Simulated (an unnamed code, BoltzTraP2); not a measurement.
## Band extrema and thermoelectric coefficients of BaO2

Aim: where do the bands of BaO2 have their extrema, how heavy are electrons and holes, and what Seebeck coefficient follows?

Method: DFT LDA, scalar-relativistic, plane waves, PAW, in the unnamed code.

**1. The structure**

The structure is orthorhombic, space group Cmmm (No. 65). The conventional cell has a = 3.875 Å, b = 7.921 Å, c = 3.664 Å, α = 90.00°, β = 90.00°, γ = 90.00°. Nearest to Ba lie 8 O at 2.77 Å. Nearest to O lie 1 O at 1.52 Å and 4 Ba at 2.77 Å. Farther neighbours and most contacts between anions are not listed.

**2. A first look on a coarse mesh**

A coarse mesh with broad smearing shows cheaply whether there is a gap and how far the cell is from rest. The later settings follow from it.

The input, input.yaml:

```yaml
crystal:
  lattice:
    - [1.9377, -3.960469, 0.0]
    - [1.9377, 3.960469, 0.0]
    - [0.0, 0.0, 3.66374]
  atoms:
    - { symbol: Ba, position: [0.0, 0.0, 0.0] }
    - { symbol: O, position: [0.403853, 0.596147, 0.5] }
    - { symbol: O, position: [0.596147, 0.403853, 0.5] }
kpoints:
  mp_grid: { grid: [6, 6, 6] }
hamiltonian:
  xc: lda
scf:
  occupations: { method: gaussian, width: 0.1 }
output:
  forces: true
  stress: true
  eigenvalues: true
```

Started as:

```bash
$ dft run input.yaml --threads 2 --pin off --max-ram 5120MiB --backend cpu --events-out ev --progress --plain --runs-dir out
```

Numbers of over 12 decimals in the logs are rounded to 6 here.

The program printed:

```text
Engine: dft, aarch64-unknown-linux-gnu
Pseudopotentials: kind: paw
Pseudopotential: Ba, paw, valence charge 10, recommended cutoff 420 eV (normal), Ba.paw
Pseudopotential: O, paw, valence charge 6, recommended cutoff 420 eV (normal), O.paw
Functional definition: SPW92
  exchange = slater_x
  correlation = pw_c
Crystal: 3 atoms, lattice volume = 56.233 Å³
Basis set: ecut = 420 eV, 1115 PW (Γ)
Bands: 15, of which v1, the nominal top of the filled ones, is band 11 counted from 1 (10 counted from 0)
Symmetry: 8 space group operations
Space group: Cmmm (ITA 65), of the structure as read, at distance tolerance 3.8e-5 Å
k-points: 52 of 216
Non-local potential: Ba, projectors of the file, l = 0: 3, l = 1: 2, l = 2: 2, l = 3: 2
Non-local potential: O, projectors of the file, l = 0: 2, l = 1: 2, l = 2: 1
PAW form: soft (Blöchl's): semilocal exchange-correlation on the pseudo side does not see the compensation charge
PAW frozen core: Ba, regenerated for the run's functional, and the local potential with it (the file was generated under x = pbe(κ = 0.804, μ = 0.219515), c = pbe(β = 0.066725))
PAW frozen core: O, regenerated for the run's functional, and the local potential with it (the file was generated under x = pbe(κ = 0.804, μ = 0.219515), c = pbe(β = 0.066725))
PAW one-centre angular grid: Ba, 194 points (default); XC on 64 Gauss nodes
PAW one-centre angular grid: O, 110 points (default); XC on 64 Gauss nodes
Initial density: superposition of atomic densities (neutral atoms: chi_scale 0, normalization atom), corrected by the library's trained network
Initial wavefunctions: pseudopotential atomic-orbital guess
Functional: x = slater, c = lda
SCF iter   1: F=—  HF=-6890.419857 eV  |F-HF|=—  |Δ(HF+E_count)|=         —  Δρ=1.56e-2  dr2=1.25e-1  ethr=1.77e-3  ⟨swp⟩=7.2  Hψ=5404  notcnv=0
preconditioner: auto → none  [insulator: Δε(μ)=1.980 eV  Ē_g=13.017 eV  σ=0.100 eV  W_gap=1.00  n_scr=8 (ndim 8)  ℏωp=22.1 eV  f_vac=0.026  D(μ)=0.00/eV (n_scr^D=0)  ε∞_Penn≈3.9]
SCF iter   2: F=—  HF=-6890.402317 eV  |F-HF|=—  |Δ(HF+E_count)|=   1.75e-2  Δρ=1.05e-2  dr2=5.38e-2  ethr=5.67e-4  ⟨swp⟩=2.7  Hψ=1968  notcnv=0
SCF iter   3: F=—  HF=-6890.387472 eV  |F-HF|=—  |Δ(HF+E_count)|=   1.48e-2  Δρ=1.87e-3  dr2=9.05e-4  ethr=2.45e-4  ⟨swp⟩=2.1  Hψ=1245  notcnv=0
SCF iter   4: F=—  HF=-6890.387328 eV  |F-HF|=—  |Δ(HF+E_count)|=   1.44e-4  Δρ=2.21e-4  dr2=1.13e-5  ethr=4.11e-6  ⟨swp⟩=2.0  Hψ=1275  notcnv=0
SCF iter   5: F=—  HF=-6890.387327 eV  |F-HF|=—  |Δ(HF+E_count)|=   1.18e-6  Δρ=2.74e-5  dr2=1.36e-7  ethr=5.13e-8  ⟨swp⟩=2.1  Hψ=1337  notcnv=0
SCF iter   6: F=-6890.387327 eV  HF=-6890.387327 eV  |F-HF|=3.31e-10  |Δ(HF+E_count)|=   8.03e-9  Δρ=4.64e-6  dr2=4.24e-9  ethr=4.55e-10  ⟨swp⟩=5.4  Hψ=3710  notcnv=0
SCF 1 converged in 6 iterations: F = -6890.387327 eV  dr2 = 4.24e-9
  greatest PAW one-centre occupation: 0.954 electrons in one spin orbital (limit 2), on the Ba atom at site 0 (counted from 0), in its partial waves of l = 0
SCF converged after 6 iterations
Free energy (F): -6890.387327 eV
Harris-Foulkes:  -6890.387327 eV  (|F-HF|=3.31e-10)
Internal energy: -6890.387327 eV  (E = F + TS)
E sigma→0 (E₀):  -6890.387327 eV
Fermi energy:    7.970522 eV
--- Per-component energies (eV) ---
  E_band       = -65.243325
  E_kinetic    = 512.417931
  E_local      = -1095.979383  (includes V_loc(G=0)·N_el)
  E_nonlocal   = 159.769485
  E_hartree    = 395.053987
  E_xc         = -311.501830
  E_vxc        = -321.777120  (∫ρ·V_xc dr)
  E_paw        = -5349.857020  (= ΣΔE_a)
  E_vpaw       = -109.787541  (= ΣTr[D̂ρ^β])
  E_aug_tail   = 0.004787  (compensation charges beyond the density's cutoff)
  E_ewald      = -1200.771643
  E_core_change = 0.476359  (= ΣΔE_core)
  E_smearing   = -0.000000  (= −TS)
  E_closure    = 0.000000  (closes the sum)
  Σ components = -6890.387327   (vs F -6890.387327, Δ=0.00e0)
--- Forces (eV/Å), atoms counted from 1 ---
  atom   1  Ba     0.00000000     0.00000000     0.00000000
  atom   2  O      0.00000000    -0.96314682     0.00000000
  atom   3  O      0.00000000     0.96314682     0.00000000
  max |Σ_I F_I| component: 0.00e0 eV/Å
--- Stress (GPa, compression-positive) ---
       -8.445669       0.000000       0.000000
        0.000000      -7.394571       0.000000
        0.000000       0.000000      -8.014413
  P = ⅓ Tr σ = -7.9516 GPa (-79.516 kbar)
--- Band table (eV; the first three rows and the last of 52) ---
  k-point 0: bands = [... 7 lower, 3.6576, 3.8695, 5.9438, 6.7213, 9.1225, 10.4001, 11.4489, 12.3763]
  k-point 1: bands = [... 7 lower, 3.2535, 3.5402, 6.0166, 6.6428, 9.6851, 10.6413, 11.3961, 13.0986]
  k-point 2: bands = [... 7 lower, 2.5511, 2.9133, 6.1704, 6.5177, 10.0552, 11.1744, 11.9681, 12.9855]
  k-point 51: bands = [... 7 lower, 2.3799, 2.3873, 6.2872, 6.8185, 9.3799, 12.4181, 12.8767, 14.3790]
```

It took 2.6 s on 2 threads of Arm Neoverse V1, shared host; peak memory 0.32 GiB; 3.9 s of CPU time.

A gap read on the k-mesh alone can miss the band edges.

This step gave:

* free energy: -6890.3873 eV
* pressure: -7.952 GPa
* energy per atom: -2296.7958 eV
* volume per atom: 18.74 Å³
* VBM k: -0.5, -0.5, -0.5
* CBM k: 0, 0, 0
* gap on the ground-state mesh: 2.304 eV
* direct gap on the ground-state mesh: 2.401 eV

Force by atom:

| atom | x (eV/Å) | y (eV/Å) | z (eV/Å) | size |
| --- | --- | --- | --- | --- |
| Ba1 | 0.000 | 0.000 | 0.000 | 0.000 |
| O2 | 0.000 | -0.963 | 0.000 | 0.963 |
| O3 | 0.000 | 0.963 | 0.000 | 0.963 |

The cell starts stretched (-8.0 GPa), and the mesh shows a gap of 2.30 eV.

**3. Rough relaxation**

The start is far from rest, so a rough relaxation on the coarse mesh comes first.

input.yaml: that of step 2 with these lines changed.

```diff
@@ -19 +19,6 @@
   eigenvalues: true
+relax:
+  adjacent_minimum: "off"
+  f_tol: 0.05
+  max_steps: 80
+  cell: { stress_tol: 0.5 }
```

The program printed:

```text
[...]
Crystal: 3 atoms, lattice volume = 56.233 Å³
Basis set: ecut = 420 eV, 1115 PW (Γ)
Bands: 15, of which v1, the nominal top of the filled ones, is band 11 counted from 1 (10 counted from 0)
Symmetry: 8 space group operations
[...]
k-points: 52 of 216
[...]
SCF iter   1: F=—  HF=-6890.419857 eV  |F-HF|=—  |Δ(HF+E_count)|=         —  Δρ=1.56e-2  dr2=1.25e-1  ethr=1.77e-3  ⟨swp⟩=7.2  Hψ=5404  notcnv=0
[...]
SCF iter   6: F=-6890.387327 eV  HF=-6890.387327 eV  |F-HF|=3.37e-10  |Δ(HF+E_count)|=   7.99e-9  Δρ=4.64e-6  dr2=4.23e-9  ethr=4.55e-10  ⟨swp⟩=5.4  Hψ=3710  notcnv=0
SCF 1 converged in 6 iterations: F = -6890.387327 eV  dr2 = 4.23e-9
[...]
relax step   1: F+E_penalty+E_count = -6890.38732679 eV  Δ(F+E_penalty+E_count) = +0.000e0 eV  max|allowed force component| = 9.631e-1 eV/Å  Δτ_max = 0.0000 Å  P = -7.952 GPa  Ω = 56.233 Å³  (6 SCF iters, dr2 threshold 1.00e-7 eV, accepted)
Crystal: 3 atoms, lattice volume = 49.751 Å³
Basis set: ecut = 420 eV, 985 PW (Γ)
[...]
iter 1 solved again at ethr=2.17e-4 eV; its pass at ethr=3.10e-3 eV (dr2=4.77e-2 eV) is discarded
[...]
SCF iter   6: F=-6890.528639 eV  HF=-6890.528639 eV  |F-HF|=6.64e-9  |Δ(HF+E_count)|=   7.25e-8  Δρ=6.25e-6  dr2=1.43e-8  ethr=1.12e-9  ⟨swp⟩=4.3  Hψ=3631  notcnv=0
SCF 2 converged in 6 iterations: F = -6890.528639 eV  dr2 = 1.43e-8
[...]
relax step   2: F+E_penalty+E_count = -6890.52863875 eV  Δ(F+E_penalty+E_count) = -1.413e-1 eV  max|allowed force component| = 5.382e-1 eV/Å  Δτ_max = 0.0064 Å  P = +1.771 GPa  Ω = 49.751 Å³  energy of the carried Pulay correction = +2.634e-2 eV  (6 SCF iters, dr2 threshold 3.00e-7 eV, accepted)
Crystal: 3 atoms, lattice volume = 49.234 Å³
Basis set: ecut = 420 eV, 949 PW (Γ)
[...]
SCF iter   6: F=-6890.594670 eV  HF=-6890.594670 eV  |F-HF|=4.42e-10  |Δ(HF+E_count)|=   1.43e-8  Δρ=7.97e-6  dr2=8.27e-9  ethr=7.62e-10  ⟨swp⟩=4.3  Hψ=3939  notcnv=0
SCF 3 converged in 6 iterations: F = -6890.594670 eV  dr2 = 8.27e-9
relax step   3: F+E_penalty+E_count = -6890.59467011 eV  Δ(F+E_penalty+E_count) = -6.603e-2 eV  max|allowed force component| = 1.117e-1 eV/Å  Δτ_max = 0.0193 Å  P = -0.543 GPa  Ω = 49.234 Å³  energy of the carried Pulay correction = +2.858e-2 eV  (6 SCF iters, dr2 threshold 3.00e-7 eV, accepted)
[...]
relax step   4: F+E_penalty+E_count = -6890.62790097 eV  Δ(F+E_penalty+E_count) = -3.323e-2 eV  max|allowed force component| = 3.186e-1 eV/Å  Δτ_max = 0.0369 Å  P = -0.083 GPa  Ω = 46.978 Å³  energy of the carried Pulay correction = +3.862e-2 eV  (6 SCF iters, dr2 threshold 3.00e-7 eV, accepted)
[...]
relax step   5: F+E_penalty+E_count = -6890.63545947 eV  Δ(F+E_penalty+E_count) = -7.558e-3 eV  max|allowed force component| = 4.082e-2 eV/Å  Δτ_max = 0.0166 Å  P = +0.018 GPa  Ω = 46.257 Å³  energy of the carried Pulay correction = +4.193e-2 eV  (6 SCF iters, dr2 threshold 3.00e-7 eV, accepted)
[...]
relax step   6: F+E_penalty+E_count = -6890.62096731 eV  Δ(F+E_penalty+E_count) = +1.449e-2 eV  max|allowed force component| = 3.857e-2 eV/Å  Δτ_max = 0.0000 Å  P = -0.546 GPa  Ω = 46.257 Å³  stress off target by 6.90e-1 GPa  SCF on the basis re-selected at this cell (its energy is not comparable with the rows above)  (6 SCF iters)
[...]
relax step   7: F+E_penalty+E_count = -6890.62518438 eV  Δ(F+E_penalty+E_count) = -4.217e-3 eV  max|allowed force component| = 4.306e-3 eV/Å  Δτ_max = 0.0152 Å  P = +0.098 GPa  Ω = 45.393 Å³  energy of the carried Pulay correction = +2.800e-3 eV  (6 SCF iters, dr2 threshold 3.00e-7 eV, accepted)
[...]
SCF iter   6: F=-6890.622822 eV  HF=-6890.622822 eV  |F-HF|=1.82e-12  |Δ(HF+E_count)|=  9.09e-13  Δρ=2.53e-8  dr2=1.77e-13  ethr=1.00e-12  ⟨swp⟩=1.8  Hψ=1953  notcnv=0
SCF 8 converged in 6 iterations: F = -6890.622822 eV  dr2 = 1.77e-13
relax step   8: F+E_penalty+E_count = -6890.62282191 eV  Δ(F+E_penalty+E_count) = +2.362e-3 eV  max|allowed force component| = 5.937e-3 eV/Å  Δτ_max = 0.0000 Å  P = +0.033 GPa  Ω = 45.393 Å³  stress off target by 2.74e-1 GPa  SCF on the basis re-selected at this cell (its energy is not comparable with the rows above)  (6 SCF iters)
[...]
SCF converged after 6 iterations
Free energy (F): -6890.622822 eV
[...]
Internal energy: -6890.622822 eV  (E = F + TS)
E sigma→0 (E₀):  -6890.622822 eV
Fermi energy:    10.619904 eV
[...]
--- Forces (eV/Å), atoms counted from 1 ---
  atom   1  Ba    -0.00000000     0.00000000     0.00000000
  atom   2  O      0.00000000    -0.00593707     0.00000000
  atom   3  O      0.00000000     0.00593707     0.00000000
  max |Σ_I F_I| component: 1.58e-30 eV/Å
--- Stress (GPa, compression-positive) ---
        0.119135       0.000000       0.000000
        0.000000       0.255018       0.000000
        0.000000       0.000000      -0.274198
  P = ⅓ Tr σ = 0.0333 GPa (0.333 kbar)
--- Band table (eV; the first three rows and the last of 52) ---
  k-point 0: bands = [... 7 lower, 6.0396, 6.5462, 7.8508, 9.6398, 11.4474, 14.6483, 14.6992, 15.9549]
  k-point 1: bands = [... 7 lower, 5.5481, 6.1063, 7.9612, 9.4430, 12.3124, 14.3238, 14.7015, 15.9611]
  k-point 2: bands = [... 7 lower, 4.6780, 5.2501, 8.2053, 9.0959, 13.4261, 13.5826, 15.1461, 15.4331]
  k-point 51: bands = [... 7 lower, 4.3970, 4.9200, 9.0188, 9.7924, 12.3725, 16.3338, 16.3707, 18.4358]
--- Relaxed structure (6 steps of the walk, 6 accepted, 2 SCFs on fresh bases) ---
  F+E_penalty+E_count = -6890.62282191 eV   max|allowed force component| = 5.937e-3 eV/Å   (the final SCF, on the basis selected at the relaxed cell)
  cell:  # Å, volume = 45.3930 Å³
    - [1.940660, -3.393882, 0.0]
    - [1.940660, 3.393882, 0.0]
    - [0.0, 0.0, 3.445979]
  atoms:
    - { symbol: Ba, position: [-1.460032028173774e-19, 1.460032028173773e-19, 0.0] }
    - { symbol: O, position: [0.391927, 0.608073, 0.500000] }
    - { symbol: O, position: [0.608073, 0.391927, 0.500000] }
```

Wall time 13 s (2 threads); peak memory 0.34 GiB.

Relaxation path:

| step | energy less that of the first step (eV) | largest force component (eV/Å) | pressure (GPa) | volume (Å³) |
| --- | --- | --- | --- | --- |
| 1 | 0.0000 | 0.9631 | -7.95 | 56.23 |
| 2 | -0.1413 | 0.5382 | 1.77 | 49.75 |
| 3 | -0.2073 | 0.1117 | -0.54 | 49.23 |
| 4 | -0.2406 | 0.3186 | -0.08 | 46.98 |
| 5 | -0.2481 | 0.0408 | 0.02 | 46.26 |
| 6* | -0.2336 | 0.0386 | -0.55 | 46.26 |
| 7 | -0.2379 | 0.0043 | 0.10 | 45.39 |
| 8* | -0.2355 | 0.0059 | 0.03 | 45.39 |

Relaxation steps marked * repeat the geometry before them on a plane-wave basis chosen anew for their cell, so energy and pressure can jump there.

The run keeps the 8 symmetry operations that it works with, so distortions that break them were not tested.

| cell as run | before | after | change |
| --- | --- | --- | --- |
| a (Å) | 4.409 | 3.910 | -11.3 % |
| b (Å) | 4.409 | 3.910 | -11.3 % |
| c (Å) | 3.664 | 3.446 | -5.9 % |
| γ (°) | 127.86 | 120.48 | -5.8 % |
| volume (Å³/atom) | 18.74 | 15.13 | -19.3 % |

The atoms that moved most (Å, as changes of fractional coordinates times the final cell):

| atom | dx | dy | dz | length |
| --- | --- | --- | --- | --- |
| O2 | 0.000 | 0.081 | 0.000 | 0.081 |
| O3 | 0.000 | -0.081 | 0.000 | 0.081 |

The relaxed structure:

```
Ba O
1.0
     1.94066   -3.39388    0.00000
     1.94066    3.39388    0.00000
     0.00000    0.00000    3.44598
Ba O
1 2
Direct
  0.00000 0.00000 0.00000
  0.39193 0.60807 0.50000
  0.60807 0.39193 0.50000
```

Numbers from this step:

```
free energy                         : -6890.6228 eV
pressure                            : 0.03332 GPa
energy per atom                     : -2296.8743 eV
volume per atom                     : 15.13 Å³
gap on the ground-state mesh        : 1.655 eV
direct gap on the ground-state mesh : 1.808 eV
```

The relaxation ends with a largest force component of 0.0059 eV/Å and a pressure of 0.03 GPa.

(Continued in part 2 of 4.)

[Launcher and loader lines and one remark on files are left out of these logs.]

[Logs are printed without paths, hosts, clocks, repeated set-up lines and the standing remarks that a program may print on its own settings, such as how far it seeks lower states.]

[Hosts, paths, dates, database ids (printed as entryN), source tags and the programs' standing remarks are cut or masked in the printed files.]
